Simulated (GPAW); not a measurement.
# Bands by layer and vacuum level of the (001) face of hcp Mg (6-atom slab), part 2 of 3

How far below the vacuum do the levels of the (001) face of hcp Mg (6-atom slab) lie, and where along the normal do they sit?

From the literature, measured:
- Work function, clean Mg(0001) work function: 3.84 eV (clean Mg surface, quoted literature value; literature value quoted for comparison; surface orientation of the measured sample not stated explicitly). Quoted in “O adsorption and incipient oxidation of the Mg(0001) surface”, 2003, arxiv:cond-mat/0307038.
- Relaxation, expansion of first interlayer distance relative to bulk spacing: 1.7 % (clean Mg(0001), quoted literature value; literature value quoted for comparison; temperature not stated). Quoted in “O adsorption and incipient oxidation of the Mg(0001) surface”, 2003, arxiv:cond-mat/0307038.

GPAW 26.7.0; DFT, PBEsol, PAW datasets of GPAW, plane waves, scalar-relativistic.

So far: Starting point; The crystal that the slab is cut from.

## Step 3: Relaxation

System of this step: Mg. The cell holds 6 atoms: 6 Mg. Its edges and angles: a = 3.209 Å, b = 3.209 Å, c = 29.026 Å, α = 90.0°, β = 90.0°, γ = 120.0°. It derives from Mg. How the cell was made: stoichiometric; both faces alike. Regions: L1, 1 atom (1 Mg); L2, 1 atom (1 Mg); L3, 1 atom (1 Mg); rest, 3 atoms (3 Mg). Vacuum lies along c.

The cut or typed positions aren't at rest, and spectra shift with geometry, so the relaxation comes first. 2 atoms are held to stand for the bulk.

run.py

```python
import json
import numpy as np
from ase import Atoms
from ase.parallel import paropen
from gpaw import GPAW, PW, FermiDirac, Mixer, MixerDif, setup_paths
from ase.constraints import FixAtoms
from ase.optimize import BFGS

setup_paths.insert(0, '.')
atoms = Atoms(['Mg', 'Mg', 'Mg', 'Mg', 'Mg', 'Mg'],
              cell=[[3.2093, 0.0, 0.0], [-1.60465, 2.779335, 0.0], [0.0, 0.0, 29.02575]],
              scaled_positions=[[0.333333, 0.666667, 0.724383], [0.666667, 0.333333, 0.63463], [0.333333, 0.666667, 0.544877], [0.666667, 0.333333, 0.455123], [0.333333, 0.666667, 0.36537], [0.666667, 0.333333, 0.275617]],
              pbc=(True, True, True))
params = dict(mode=PW(420),
              xc='PBEsol',
              kpts={'size': (12, 12, 1), 'gamma': True},
              occupations=FermiDirac(0.05),
              nbands=-8,
              maxiter=200,
              txt='gs.txt',
              mixer=Mixer(0.05, 8, 80))
atoms.set_constraint(FixAtoms([2, 3]))
atoms.calc = calc = GPAW(**params)
opt = BFGS(atoms, trajectory='relax.traj', logfile='relax.log')
done = opt.run(fmax=0.03, steps=45)
atoms.get_potential_energy()
ef = calc.get_fermi_level()
nk, ns = len(calc.get_ibz_k_points()), calc.get_number_of_spins()
out = dict(free=atoms.get_potential_energy(force_consistent=True), ef=ef, nel=calc.get_number_of_electrons(), cell=atoms.cell[:], frac=atoms.get_scaled_positions(wrap=False),
           eig=[[calc.get_eigenvalues(k, s) for k in range(nk)] for s in range(ns)], forces=atoms.get_forces(apply_constraint=False), done=bool(done))
out['v'] = calc.get_electrostatic_potential().mean(axis=(0, 1))
with paropen('out.json', 'w') as f:
    json.dump(out, f, default=lambda a: a.tolist())
```

The run is started by

```console
$ gpaw-setup -f PBEsol Mg > setup.log
$ OMP_NUM_THREADS=1 mpirun -n 8 gpaw python run.py > run.log
```

Numbers of over 12 decimals in the logs are rounded to 6 here.

What it wrote:

```text
__  _  _
 | _ |_)|_||  |
 |__||  | ||/\| - 26.7.0

units:  Angstrom and eV
cores:  8
OpenMP: True

Versions:

Paths:

Git-hashes:

OMP_NUM_THREADS: 1

Environment variables:
  GPAW_CPUPY:          False
  GPAW_DEBUG:          False
  GPAW_MPI_BACKEND:    cgpaw
  GPAW_MPI_OPTIONS:    None
  GPAW_NO_C_EXTENSION: False
  GPAW_NO_GPU_MPI:     False
  GPAW_TRACE:          False
  GPAW_USE_GPUS:       False

Input parameters:
  mode=PW(ecut=420.0),
  kpts=MonkhorstPack(size=(12, 12, 1), gamma=True),
  maxiter=200,
  mixer=Pulay(name='pulay', nmaxold=8, beta=0.05, weight=80, sigma=0.015, g_ss=None),
  nbands=-8,
  occupations=Occupations(name='fermi-dirac', width=0.05, fixmagmom=False),
  xc=XC(name='PBEsol')

Diagonalizing LCAO Hamiltonian
Converting LCAO to pw mode

        Mg

           Mg

        Mg

           Mg

        Mg

           Mg

Atoms  # Å, Bohr magnetons
|   | symbol |         x |        y |         z |    initial magnetic moments |
|---|--------|-----------|----------|-----------|-----------------------------|
| 0 |     Mg | -0.000002 | 1.852891 | 21.025760 | ( 0.0000,  0.0000,  0.0000) |
| 1 |     Mg |  1.604652 | 0.926444 | 18.420612 | ( 0.0000,  0.0000,  0.0000) |
| 2 |     Mg | -0.000002 | 1.852891 | 15.815464 | ( 0.0000,  0.0000,  0.0000) |
| 3 |     Mg |  1.604652 | 0.926444 | 13.210286 | ( 0.0000,  0.0000,  0.0000) |
| 4 |     Mg | -0.000002 | 1.852891 | 10.605138 | ( 0.0000,  0.0000,  0.0000) |
| 5 |     Mg |  1.604652 | 0.926444 |  7.999990 | ( 0.0000,  0.0000,  0.0000) |

Unit cell  # Å
| periodic |         x |        y |         z |   lengths |     angles |
|----------|-----------|----------|-----------|-----------|------------|
|      yes |  3.209300 | 0.000000 |  0.000000 |  3.209300 |  90.000000 |
|      yes | -1.604650 | 2.779335 |  0.000000 |  3.209300 |  90.000000 |
|      yes |  0.000000 | 0.000000 | 29.025750 | 29.025750 | 120.000003 |

Number of symmetries: 2
Symmetry operations  # r_c * U_cc + t_c -> r_c
|   | kind |            matrix            |
|---|------|------------------------------|
| 0 |  E   |  1, 0, 0,  0, 1, 0,  0, 0, 1 |
| 1 |  i   | -1, 0, 0,  0,-1, 0,  0, 0,-1 |

BZ-sampling:
  Number of BZ points: 144
  Number of IBZ points: 74

  Monkhorst-Pack size: [12, 12, 1]
  Monkhorst-Pack shift: [0.041667, 0.041667, 0.0]

K-points  # in reciprocal-cell coordinates
|     |                                coordinates |     weight |
|-----|--------------------------------------------|------------|
|   0 | ( -0.00000000,  -0.00000000,   0.00000000) | 0.00694444 |
|   1 | ( -0.00000000,   0.08333333,   0.00000000) | 0.01388889 |
|   2 | ( -0.00000000,   0.16666667,   0.00000000) | 0.01388889 |
|   3 | ( -0.00000000,   0.25000000,   0.00000000) | 0.01388889 |
|   4 | ( -0.00000000,   0.33333333,   0.00000000) | 0.01388889 |
|   5 | ( -0.00000000,   0.41666667,   0.00000000) | 0.01388889 |
|   6 | ( -0.00000000,   0.50000000,   0.00000000) | 0.00694444 |
|   7 | (  0.08333333,  -0.41666667,   0.00000000) | 0.01388889 |
|   8 | (  0.08333333,  -0.33333333,   0.00000000) | 0.01388889 |
|   9 | (  0.08333333,  -0.25000000,   0.00000000) | 0.01388889 |
| ... |                                            |            |
|  73 | (  0.50000000,   0.50000000,   0.00000000) | 0.00694444 |

Plane wave coefficients: 5125
Cutoff: 420.0 eV

Spin-components: 1 (collinear spins)
Bands:           38
Projectors:      30
Spin-degeneracy: 2
Datatype:        complex128

  Storage: CPU
  Wave functions: 230_584_000 bytes (28_823_000 per core)
  Projectors: 121_360_000 bytes (15_170_000 per core)

Parallelization:
  kpt:    8
  domain: 1
  band:   1

Density:
  Valence electrons: 60.0
  Components: 1
  Grid points: [ 16  16 140]
  Charge: 0.0  # |e|

Potential:
  Grid points: [ 16  16 140]

species:
  Mg:
    name:    Magnesium
    Z:       12.0
    valence: 10
    core:    2
    charge:  0.0  # [|e|]
    compensation charges:
      type: gauss
      rc: 0.33  # [Å]
      lmax: 2
    cutoffs:
      filter: 1.86  # [Å]
      core: 0.54  # [Å]
    projectors
    | kind |    occ | energy [eV] | rcut [Å] |
    |------|--------|-------------|----------|
    |   2s |  2.000 |     -79.588 |    1.090 |
    |   3s |  2.000 |      -4.679 |    1.090 |
    |   2p |  6.000 |     -46.550 |    1.085 |
    |   3p |  0.000 |      -1.306 |    1.085 |
    |    d |        |       0.000 |    1.037 |

    Using partial waves for Mg as LCAO basis

Reference energy: -32626.111989  # eV

eigensolver:
  PPCG
  Converge bands: occupied
  niter=2

density mixing:
  Pulay-Mixer
  Linear mixing parameters: 0.05
  Old densities: 8
  Fourier metric: weight=80, sigma=0.015

occupation numbers:
  Fermi-Dirac:
    width: 0.0500  # eV

poisson solver:
  ecut: 3360.0  # eV

xc functional:
  name: PBEsol with 2 nearest neighbor stencil

Initialization done in: 2.878 s

convergence criteria:
- Maximum [total energy] change in last 3 cyles: 0.0005 eV / valence electron
- Maximum integral of absolute [dens]ity change: 0.0001 electrons / valence electron
- Maximum integral of absolute [eigenst]ate change: 4e-08 eV^2 / valence electron
maximum number of iterations: 200

SCF iterations
|iter     |     time |      energy | eigst |  dens |
|---------|----------|-------------|-------|-------|
|iter:   1|       0s |  -10.181585 | -0.06 |       |
|iter:   2|       2s |  -10.149892 | -1.76 | -1.52 |
|iter:   3|       4s |  -10.132682 | -2.61 | -1.56 |
|iter:   4|       5s |  -10.094938 | -2.75 | -1.58 |
|iter:   5|       7s |  -10.098980 | -2.77 | -1.72 |
|iter:   6|       9s |  -10.100141c| -2.45 | -1.88 |
|iter:   7|      11s |  -10.077194c| -3.28 | -2.20 |
|iter:   8|      13s |  -10.076975c| -4.25 | -2.79 |
|iter:   9|      15s |  -10.076022c| -4.31 | -2.82 |
|iter:  10|      17s |  -10.075865c| -4.96 | -3.33 |
|iter:  11|      19s |  -10.075859c| -5.78 | -3.77 |
|iter:  12|      21s |  -10.075858c| -6.06 | -3.94 |
|iter:  13|      23s |  -10.075859c| -6.75 | -4.38c|
|iter:  14|      24s |  -10.075861c| -7.10 | -4.46c|
|iter:  15|      26s |  -10.075861c| -7.57c| -5.27c|

Converged in 15 steps
SCF loop duration: 28.518 s (1.901 s/step)
Energy contributions relative to reference atoms: (reference = -32626.111989)

Energy contributions:
  Kinetic:         -11.328902
  Coulomb:          17.669477
  Zero:             -0.237181
  External:          0.000000
  Xc:              -16.162643
  Entropy:          -0.033225
  Spinorbit:         0.000000
  ----------------------------
  Free energy:     -10.092473
  Extrapolated:    -10.075861

dipole moment: (0.000000, 0.000000, 0.000000)  # |e|*Ang

[...]
maximum number of iterations: 200

SCF iterations
|iter     |     time |      energy | eigst |  dens |
|---------|----------|-------------|-------|-------|
|iter:   1|      61s |  -10.488151 | -2.26 |       |
|iter:   2|      64s |  -10.108638 | -2.49 | -1.61 |
|iter:   3|      66s |  -10.082721 | -3.76 | -2.22 |
|iter:   4|      68s |  -10.081465c| -4.20 | -2.81 |
[...]
|iter:  10|      79s |  -10.079569c| -6.78 | -4.07c|
|iter:  11|      81s |  -10.079572c| -7.59c| -4.47c|

Converged in 11 steps
SCF loop duration: 21.687 s (1.972 s/step)
Energy contributions relative to reference atoms: (reference = -32626.111989)

Energy contributions:
  Kinetic:         -11.144730
  Coulomb:          17.532662
  Zero:             -0.237162
  External:          0.000000
  Xc:              -16.214483
  Entropy:          -0.031718
  Spinorbit:         0.000000
  ----------------------------
  Free energy:     -10.095431
  Extrapolated:    -10.079572

dipole moment: (-0.000024, -0.000041, -0.000427)  # |e|*Ang

Fermi level: 0.159
Eigenvalues  # (at kpt = [-0.000, -0.000, 0.000])
| band index |      eig [eV] | occ [0-2] |
|------------|---------------|-----------|
[...]
|        ... |               |           |
[...]
No gap
No difference between direct/indirect transitions

Forces  # eV/Ang
|        x |        y |        z |
|----------|----------|----------|
[...]
Force computation time: 0.288  # s

[...]
Mg

           Mg

Atoms  # Å, Bohr magnetons
|   | symbol |         x |        y |         z |    initial magnetic moments |
|---|--------|-----------|----------|-----------|-----------------------------|
[...]
| 4 |     Mg |  0.000003 | 1.852888 | 10.644269 | ( 0.0000,  0.0000,  0.0000) |
| 5 |     Mg |  1.604647 | 0.926447 |  8.013090 | ( 0.0000,  0.0000,  0.0000) |

Unit cell  # Å
| periodic |         x |        y |         z |   lengths |     angles |
|----------|-----------|----------|-----------|-----------|------------|
|      yes |  3.209300 | 0.000000 |  0.000000 |  3.209300 |  90.000000 |
|      yes | -1.604650 | 2.779335 |  0.000000 |  3.209300 |  90.000000 |
|      yes |  0.000000 | 0.000000 | 29.025750 | 29.025750 | 120.000003 |

Initialization done in: 0.476 s

convergence criteria:
- Maximum [total energy] change in last 3 cyles: 0.0005 eV / valence electron
- Maximum integral of absolute [dens]ity change: 0.0001 electrons / valence electron
- Maximum integral of absolute [eigenst]ate change: 4e-08 eV^2 / valence electron
maximum number of iterations: 200

SCF iterations
|iter     |     time |      energy | eigst |  dens |
|---------|----------|-------------|-------|-------|
|iter:   1|      84s |  -10.079682c| -5.18 |       |
[...]
|iter:   3|      88s |  -10.079646c| -6.73 | -3.71 |
|iter:   4|      90s |  -10.079651c| -6.25 | -3.87 |
|iter:   5|      92s |  -10.079643c| -6.78 | -4.29c|
|iter:   6|      94s |  -10.079643c| -7.97c| -4.70c|

Converged in 6 steps
SCF loop duration: 11.610 s (1.935 s/step)
Energy contributions relative to reference atoms: (reference = -32626.111989)

Energy contributions:
  Kinetic:         -11.147985
  Coulomb:          17.537620
  Zero:             -0.237168
  External:          0.000000
  Xc:              -16.216247
  Entropy:          -0.031727
  Spinorbit:         0.000000
  ----------------------------
  Free energy:     -10.095506
  Extrapolated:    -10.079643

dipole moment: (-0.000117, -0.000202, -0.002109)  # |e|*Ang

Fermi level: 0.159
Eigenvalues  # (at kpt = [-0.000, -0.000, 0.000])
| band index |      eig [eV] | occ [0-2] |
|------------|---------------|-----------|
[...]
|        ... |               |           |
[...]
No gap
No difference between direct/indirect transitions

Forces  # eV/Ang
|        x |        y |        z |
|----------|----------|----------|
[...]
|  0.00000 | -0.00000 | -0.01234 |  # Mg   4
| -0.00000 |  0.00000 |  0.04726 |  # Mg   5

Force computation time: 0.250  # s

        Mg

           Mg

        Mg

           Mg

        Mg

           Mg

Atoms  # Å, Bohr magnetons
|   | symbol |         x |        y |         z |    initial magnetic moments |
|---|--------|-----------|----------|-----------|-----------------------------|
| 0 |     Mg |  0.000009 | 1.852885 | 20.968102 | ( 0.0000,  0.0000,  0.0000) |
| 1 |     Mg |  1.604642 | 0.926450 | 18.369645 | ( 0.0000,  0.0000,  0.0000) |
| 2 |     Mg | -0.000002 | 1.852891 | 15.815464 | ( 0.0000,  0.0000,  0.0000) |
| 3 |     Mg |  1.604652 | 0.926444 | 13.210286 | ( 0.0000,  0.0000,  0.0000) |
| 4 |     Mg |  0.000008 | 1.852885 | 10.656105 | ( 0.0000,  0.0000,  0.0000) |
| 5 |     Mg |  1.604641 | 0.926450 |  8.057648 | ( 0.0000,  0.0000,  0.0000) |

Unit cell  # Å
| periodic |         x |        y |         z |   lengths |     angles |
|----------|-----------|----------|-----------|-----------|------------|
|      yes |  3.209300 | 0.000000 |  0.000000 |  3.209300 |  90.000000 |
|      yes | -1.604650 | 2.779335 |  0.000000 |  3.209300 |  90.000000 |
|      yes |  0.000000 | 0.000000 | 29.025750 | 29.025750 | 120.000003 |

Initialization done in: 0.409 s

convergence criteria:
- Maximum [total energy] change in last 3 cyles: 0.0005 eV / valence electron
- Maximum integral of absolute [dens]ity change: 0.0001 electrons / valence electron
- Maximum integral of absolute [eigenst]ate change: 4e-08 eV^2 / valence electron
maximum number of iterations: 200

SCF iterations
|iter     |     time |      energy | eigst |  dens |
|---------|----------|-------------|-------|-------|
|iter:   1|      96s |  -10.938693 | -1.51 |       |
|iter:   2|      98s |  -10.212823 | -2.10 | -1.49 |
|iter:   3|     100s |  -10.137044 | -3.06 | -1.88 |
|iter:   4|     102s |  -10.096103 | -2.71 | -2.09 |
|iter:   5|     104s |  -10.093949 | -3.93 | -2.62 |
|iter:   6|     106s |  -10.090113c| -3.49 | -2.52 |
|iter:   7|     108s |  -10.108708c| -3.89 | -2.51 |
|iter:   8|     110s |  -10.083492c| -3.62 | -2.21 |
|iter:   9|     112s |  -10.083269c| -4.50 | -3.12 |
|iter:  10|     114s |  -10.083061c| -5.36 | -3.36 |
|iter:  11|     116s |  -10.083074c| -6.23 | -3.97 |
|iter:  12|     118s |  -10.083076c| -7.02 | -4.10c|
|iter:  13|     120s |  -10.083062c| -6.86 | -4.33c|
|iter:  14|     121s |  -10.083064c| -7.77c| -4.86c|

Converged in 14 steps
SCF loop duration: 26.206 s (1.872 s/step)
Energy contributions relative to reference atoms: (reference = -32626.111989)

Energy contributions:
  Kinetic:         -10.577012
  Coulomb:          17.127277
  Zero:             -0.237407
  External:          0.000000
  Xc:              -16.380704
  Entropy:          -0.030436
  Spinorbit:         0.000000
  ----------------------------
  Free energy:     -10.098282
  Extrapolated:    -10.083064

dipole moment: (-0.000027, -0.000047, -0.000487)  # |e|*Ang

Fermi level: 0.147
Eigenvalues  # (at kpt = [-0.000, -0.000, 0.000])
| band index |      eig [eV] | occ [0-2] |
|------------|---------------|-----------|
[...]
|        ... |               |           |
[...]
|         30 |        -0.980 |     2.000 |
|         31 |         0.735 |     0.000 |
|         32 |         2.201 |     0.000 |
|         33 |         3.333 |     0.000 |
|         34 |         3.755 |     0.000 |
|         35 |         4.819 |     0.000 |
|         36 |         4.869 |     0.000 |
|         37 |         6.742 |     0.000 |

No gap
No difference between direct/indirect transitions

Forces  # eV/Ang
|        x |        y |        z |
|----------|----------|----------|
| -0.00000 |  0.00000 | -0.01416 |  # Mg   0
|  0.00000 | -0.00000 | -0.00773 |  # Mg   1
|  0.00000 | -0.00000 | -0.06552 |  # Mg   2
| -0.00000 |  0.00000 |  0.06552 |  # Mg   3
| -0.00000 |  0.00000 |  0.00773 |  # Mg   4
|  0.00000 | -0.00000 |  0.01416 |  # Mg   5

Force computation time: 0.236  # s
```

Wall time 2.1 min (8 MPI ranks of Intel Xeon at 2.60GHz (Ice Lake), shared host); 17 min of CPU time.

Relaxation path:

```
step  energy less that of the first step (eV)  largest force (eV/Å)
   1                                   0.0000                0.0674
   2                                  -0.0002                0.0636
   3                                  -0.0025                0.0344
   4                                  -0.0037                0.0495
   5                                  -0.0038                0.0473
   6                                  -0.0072                0.0142
```

The atoms that moved most (Å):

```
atom     dx     dy      dz  length
 Mg1  0.000  0.000  -0.058   0.058
 Mg6  0.000  0.000   0.058   0.058
 Mg5  0.000  0.000   0.051   0.051
 Mg2  0.000  0.000  -0.051   0.051
```

The relaxed structure:

```
Mg
1.0
     3.20930    0.00000    0.00000
    -1.60465    2.77934    0.00000
     0.00000    0.00000   29.02575
Mg
6
Direct
  0.33334 0.66666 0.72240
  0.66666 0.33334 0.63287
  0.33333 0.66667 0.54488
  0.66667 0.33333 0.45512
  0.33334 0.66666 0.36713
  0.66666 0.33334 0.27760
```

This step gave:

| Quantity | Value |
| --- | --- |
| free energy | -10.10 eV |
| Fermi energy | 0.1473 eV |
| work function, upper face | 3.769 eV |
| work function, lower face | 3.769 eV |

The relaxation ends 1.2 meV an atom lower, with a reported largest force of 0.014 eV/Å.

[end of part 2 of 3]

[Logs are printed without paths, hosts, clocks, repeated set-up lines and the standing remarks that a program may print on its own settings, such as how far it seeks lower states.]

[Hosts, paths, dates, database ids (printed as entryN), source tags and the programs' standing remarks are cut or masked in the printed files.]

[Maps of the electrostatic potential energy from the unnamed code leave out the sawtooth potential of an applied field or a dipole correction, so their vacuum need not be flat; work functions include it.]
